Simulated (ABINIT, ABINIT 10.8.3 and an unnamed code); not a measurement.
## WSe2 (P6_3/mmc): one GW calculation in two programs

Wanted: a cross-check of GW on WSe2 (P6_3/mmc) between programs and kinds of potentials.

Program: ABINIT 10.8.3 and the unnamed code. Level of theory: PBE and many-body steps on it, plane waves. Results are calculated unless marked as measured.

This is a report of a sequence of runs, with most program output left out.

The database entry behind the starting cell differs from later determinations by our own check (a about 0.2 % long), so it need not match the best structure at ambient conditions.

## 1. Set-up

Symmetry: P6_3/mmc, No. 194, hexagonal system. Conventional cell: a = 3.290 Å, b = 3.290 Å, c = 12.970 Å, α = 90.00°, β = 90.00°, γ = 120.00°. Nearest to W lie 6 Se at 2.53 Å. Nearest to Se lie 3 W at 2.53 Å. Farther neighbours and most contacts between anions are not listed.

The cell and positions come from the Crystallography Open Database and are kept as given unless a step says otherwise. Spin-orbit coupling is left out unless a step names it.

## 2. Empty states on the mesh, 6×6×1 mesh, 466 bands

This step: ABINIT 10.8.3; DFT, PBE, plane waves, norm-conserving pseudopotentials.

The sums over transitions need many empty states on a uniform mesh; this step solves for them.

run.abi

```
acell 3*1.0 Angstrom
rprim 
  3.290000000028 -0.000000000007 0.000000000000
  -1.645000000008 2.849223578479 0.000000000000
  0.000000000000 0.000000000000 12.970000000000
ntypat 2
znucl 74 34
natom 6
typat 1 1 2 2 2 2
xred 
  0.333333333333 0.666666666667 0.250000000000
  0.666666666667 0.333333333333 0.750000000000
  0.333333333333 0.666666666667 0.621000000000
  0.666666666667 0.333333333333 0.121000000000
  0.333333333333 0.666666666667 0.879000000000
  0.666666666667 0.333333333333 0.379000000000
pp_dirpath "pseudos"
pseudos "W.upf, Se.upf"
ecut 58
ngkpt 6 6 1
nshiftk 1
shiftk 0 0 0
kptopt 1
chksymbreak 0
iscf -2
irdden 1
istwfk *1
nband 466
nbdbuf 42
tolwfr 1e-09
nstep 60
prtvol 0
indata_prefix "in"
outdata_prefix "out"
tmpdata_prefix "tmp"
```

On the command line:

```console
OMP_NUM_THREADS=2 mpirun -n 7 abinit run.abi > log
```

This step gave:

```
gap                                                           : 0.9782 eV
k of the valence top                                          : 0, 0, 0
k of the conduction bottom                                    : 0.1667, 0.1667, 0
least direct gap                                              : 1.524 eV
k points computed                                             : 7
lowest point of the top converged band, above the valence top : 106.7282 eV
```

On this mesh the gap is 0.978 eV.

The density comes from a self-consistent run that is not shown.

## 3. Screening, 6×6×1 mesh, 210 bands, screening to 141.5 eV

The RPA dielectric matrix is built and inverted for each q.

This step: RPA screening on PBE, plane waves, norm-conserving pseudopotentials.

run.abi: that of step 2 with these lines changed.

```diff
@@ -24,10 +24,11 @@
 chksymbreak 0
-iscf -2
-irdden 1
 istwfk *1
-nband 466
-nbdbuf 42
-tolwfr 1e-09
-nstep 60
-prtvol 0
+occopt 1
+irdwfk 1
+optdriver 3
+nband 210
+ecuteps 5.2
+inclvkb 2
+awtr 1
+symchi 1
 indata_prefix "in"
```

On the command line:

```console
OMP_NUM_THREADS=1 mpirun -n 16 abinit run.abi > log
```

Numbers from this step:

```
ε∞ with local fields, on this mesh, along the program's q direction : 14.96
the same without local fields                                       : 16.59
plasma frequency                                                    : 37.50 eV
plane waves in the screening matrix                                 : 463
```

Local fields lower ε∞ by 10 %. On a Γ-centred mesh this coarse the value itself is usually too large, while a short band sum pulls it down.

## 4. ABINIT, norm-conserving, Godby-Needs plasmon pole

The self-energy is evaluated for the states that the input lists, and the levels follow from it, in one-shot runs by the linearised quasiparticle equation.

This step: G0W0 on PBE, plane waves, norm-conserving pseudopotentials.

run.abi: that of step 3 with these lines changed.

```diff
@@ -27,8 +27,19 @@
 irdwfk 1
-optdriver 3
+optdriver 4
 nband 210
+gwcalctyp 0
+ecutsigx 58
+symsigma 1
+nkptgw 3
+kptgw 
+  0.0000000000 0.0000000000 0.0000000000
+  0.1666666667 0.1666666667 0.0000000000
+  0.3333333333 0.3333333333 0.0000000000
+bdgw 
+  61 64
+  61 64
+  61 64
 ecuteps 5.2
-inclvkb 2
-awtr 1
-symchi 1
+irdscr 1
+ppmodel 1
 indata_prefix "in"
```

This step gave:

```yaml
g0w0_gap_on_the_points_computed: 1.211 eV
starting_gap_on_the_mesh: 0.9782 eV
k_of_the_valence_top: 0, 0, 0
k_of_the_conduction_bottom: 0.1667, 0.1667, 0
z_at_the_valence_top: 0.797
z_at_the_conduction_bottom: 0.805
least_direct_g0w0_gap_on_the_computed_points: 2.034 eV
```

The gap on the mesh goes from 0.98 eV to 1.21 eV, a correction of +0.23 eV.

## 5. The unnamed code, norm-conserving, Godby-Needs plasmon pole

This step: unnamed code; G0W0 on PBE, plane waves, norm-conserving pseudopotentials.

Now the one-shot GW correction: screening in the RPA, then the self-energy of the levels asked for.

input.yaml

```yaml
crystal:
  lattice:
    - [3.29, 0.0, 0.0]
    - [-1.645, 2.8492235785, 0.0]
    - [0.0, 0.0, 12.97]
  atoms:
    - { symbol: W, position: [0.3333333333, 0.6666666667, 0.25] }
    - { symbol: W, position: [0.6666666667, 0.3333333333, 0.75] }
    - { symbol: Se, position: [0.3333333333, 0.6666666667, 0.621] }
    - { symbol: Se, position: [0.6666666667, 0.3333333333, 0.121] }
    - { symbol: Se, position: [0.3333333333, 0.6666666667, 0.879] }
    - { symbol: Se, position: [0.6666666667, 0.3333333333, 0.379] }
kpoints:
  mp_grid: { grid: [6, 6, 1] }
hamiltonian:
  xc: pbe
  pseudopotentials: { kind: nc, accuracy: stringent }
scf:
  occupations: { method: fixed }
gw:
  n_empty_bands: 148
  ecut_chi: 141.5
  qp_bands: [v2, c2]
  qp_kpoints:
    - [0.0, 0.0, 0.0]
    - [0.1666666666667, 0.1666666666667, 0.0]
    - [0.3333333333333, 0.3333333333333, 0.0]
  screening: { model: godby_needs }
  pair_densities: pseudo
  plasmon_pole_fit_frequency: 37.5005
basis:
  ecutwfc: 1578.26
```

On the command line:

```console
dft run input.yaml --threads 16 --pin off --max-ram 29491MiB --backend cpu --events-out ev --progress --plain --runs-dir out
```

Wall time 28 s (16 threads); peak memory 3.7 GiB.

Numbers from this step:

```
G0W0 gap on the points computed : 1.247 eV
starting gap on the mesh        : 0.9779 eV
Z at the valence top            : 0.7980
Z at the conduction bottom      : 0.8059
k of the valence top            : 0, 0, 0
k of the conduction bottom      : 0.1667, 0.1667, 0
gap by the linearised equation  : 1.248 eV
```

Against G0W0 in ABINIT (6×6×1 mesh, 210 bands, screening to 141.5 eV, Godby-Needs plasmon pole), the gap moves by +0.036 eV.

## 6. The unnamed code, PAW, contour deformation

This step: G0W0 on PBE, plane waves, PAW.

input.yaml: that of step 5 with these lines changed.

```diff
@@ -16,3 +16,2 @@
   xc: pbe
-  pseudopotentials: { kind: nc, accuracy: stringent }
 scf:
@@ -27,6 +26,2 @@
     - [0.3333333333333, 0.3333333333333, 0.0]
-  screening: { model: godby_needs }
-  pair_densities: pseudo
-  plasmon_pole_fit_frequency: 37.5005
-basis:
-  ecutwfc: 1578.26
+  screening: { model: contour_deformation }
```

Elapsed: 13 s, on 16 threads; peak memory 0.96 GiB.

This step gave:

```yaml
g0w0_gap_on_the_points_computed: 1.231 eV
starting_gap_on_the_mesh: 0.9753 eV
z_at_the_valence_top: 0.7526
z_at_the_conduction_bottom: 0.7632
k_of_the_valence_top: 0, 0, 0
k_of_the_conduction_bottom: 0.1667, 0.1667, 0
gap_by_the_linearised_equation: 1.234 eV
```

Against G0W0 in ABINIT (6×6×1 mesh, 210 bands, screening to 141.5 eV, Godby-Needs plasmon pole), the gap moves by +0.020 eV.

## 7. The unnamed code, norm-conserving, contour deformation

This step: G0W0 on PBE, plane waves, norm-conserving pseudopotentials.

input.yaml: that of step 6 with these lines changed.

```diff
@@ -16,2 +16,3 @@
   xc: pbe
+  pseudopotentials: { kind: nc, accuracy: stringent }
 scf:
@@ -27 +28,4 @@
   screening: { model: contour_deformation }
+  pair_densities: pseudo
+basis:
+  ecutwfc: 1578.26
```

Elapsed: 34 s, on 16 threads; peak memory 3.7 GiB.

This step gave:

| Quantity | Value |
| --- | --- |
| G0W0 gap on the points computed | 1.224 eV |
| starting gap on the mesh | 0.9779 eV |
| k of the valence top | 0, 0, 0 |
| k of the conduction bottom | 0.1667, 0.1667, 0 |
| gap by the linearised equation | 1.229 eV |

Against G0W0 in the unnamed code (6×6×1 mesh, 194 bands, screening to 141.5 eV, contour deformation), the gap moves by −0.007 eV.

## 8. The runs together

Times are wall times on the hardware named with each run, good to a factor of about two.

| run | mesh | bands | screening cutoff (eV) | DFT gap (eV) | gap on the mesh (eV) | direct (eV) | ε∞ used | time |
| --- | --- | --- | --- | --- | --- | --- | --- | --- |
| ABINIT, norm-conserving, Godby-Needs plasmon pole | 6×6×1 | 210 | 141.5 | 0.978 | 1.211 | 2.034 | 14.96 | - |
| unnamed code, norm-conserving, Godby-Needs plasmon pole | 6×6×1 | 210 | 141.5 | 0.978 | 1.247 | - | 12.95 | 28 s |
| unnamed code, PAW, contour deformation | 6×6×1 | 194 | 141.5 | 0.975 | 1.231 | - | 12.96 | 13 s |
| unnamed code, norm-conserving, contour deformation | 6×6×1 | 210 | 141.5 | 0.978 | 1.224 | - | 12.95 | 34 s |

## 9. Results

| Quantity | Value |
| --- | --- |
| ABINIT, norm-conserving, Godby-Needs plasmon pole | 1.211 eV |
| unnamed code, norm-conserving, Godby-Needs plasmon pole | 1.247 eV |
| unnamed code, PAW, contour deformation | 1.231 eV |
| unnamed code, norm-conserving, contour deformation | 1.224 eV |
| known limits | not at the basis limit; no spin-orbit coupling; coarse k mesh |

What this shows: unnamed code, norm-conserving, Godby-Needs plasmon pole lies +0.036 eV from ABINIT, norm-conserving, Godby-Needs plasmon pole; the starts differ by −0.0004 eV and the shifts by +0.036 eV. The unnamed code, PAW, contour deformation lies +0.020 eV from ABINIT, norm-conserving, Godby-Needs plasmon pole; the starts differ by −0.003 eV and the shifts by +0.023 eV. The unnamed code, norm-conserving, contour deformation lies +0.013 eV from ABINIT, norm-conserving, Godby-Needs plasmon pole; the starts differ by −0.0004 eV and the shifts by +0.013 eV. The unnamed code solves the quasiparticle equation for its root while ABINIT linearises it; linearised, the unnamed code gives 1.229 eV, +0.018 eV from ABINIT. Rows with PAW differ in potentials and in the treatment of core-valence exchange; only pairs with norm-conserving files and the same frequency model test the programs themselves. The unnamed code builds its density on the GW mesh itself and its time holds the whole chain; ABINIT read a density from a denser mesh. Bands and cutoff are finite, so the gap is not at the basis limit. The miss can reach some tenths of an eV and take either sign; the mesh is an error of its own. In the G0W0 runs levels were corrected at 3 k points alone, so a gap called «on the mesh» is the least over those, and an edge elsewhere would be missed. The 6×6×1 mesh is coarse for this cell (its supercell is 13 Å along the shortest edge). The RPA ε∞ on it, from the PBE start, is 8.09 and 15.39; such meshes misread the long-range screening, most where the gap is narrow. The many-body steps are scalar-relativistic: spin-orbit coupling is not in them.

[Paths, hosts, dates, memory and timing lines, banners, echoed tables and standing remarks are left out of the program output.]

[Logs are printed without paths, hosts, clocks, repeated set-up lines and the standing remarks that a program may print on its own settings, such as how far it seeks lower states.]

[Runs of the session that timed out or met a known fault of the program may be left out.]

[Hosts, paths, dates, database ids (printed as entryN), source tags and the programs' standing remarks are cut or masked in the printed files.]

[G0W0 gaps are taken among the corrected bands and points alone; a level outside them can change the order at an edge.]

[Where the unnamed code stands beside ABINIT at settings called matched, ABINIT's density can come from a denser mesh and the files from another edition; pairs whose starting gaps differed by over 0.03 eV were left out, so agreement reads better than it is.]
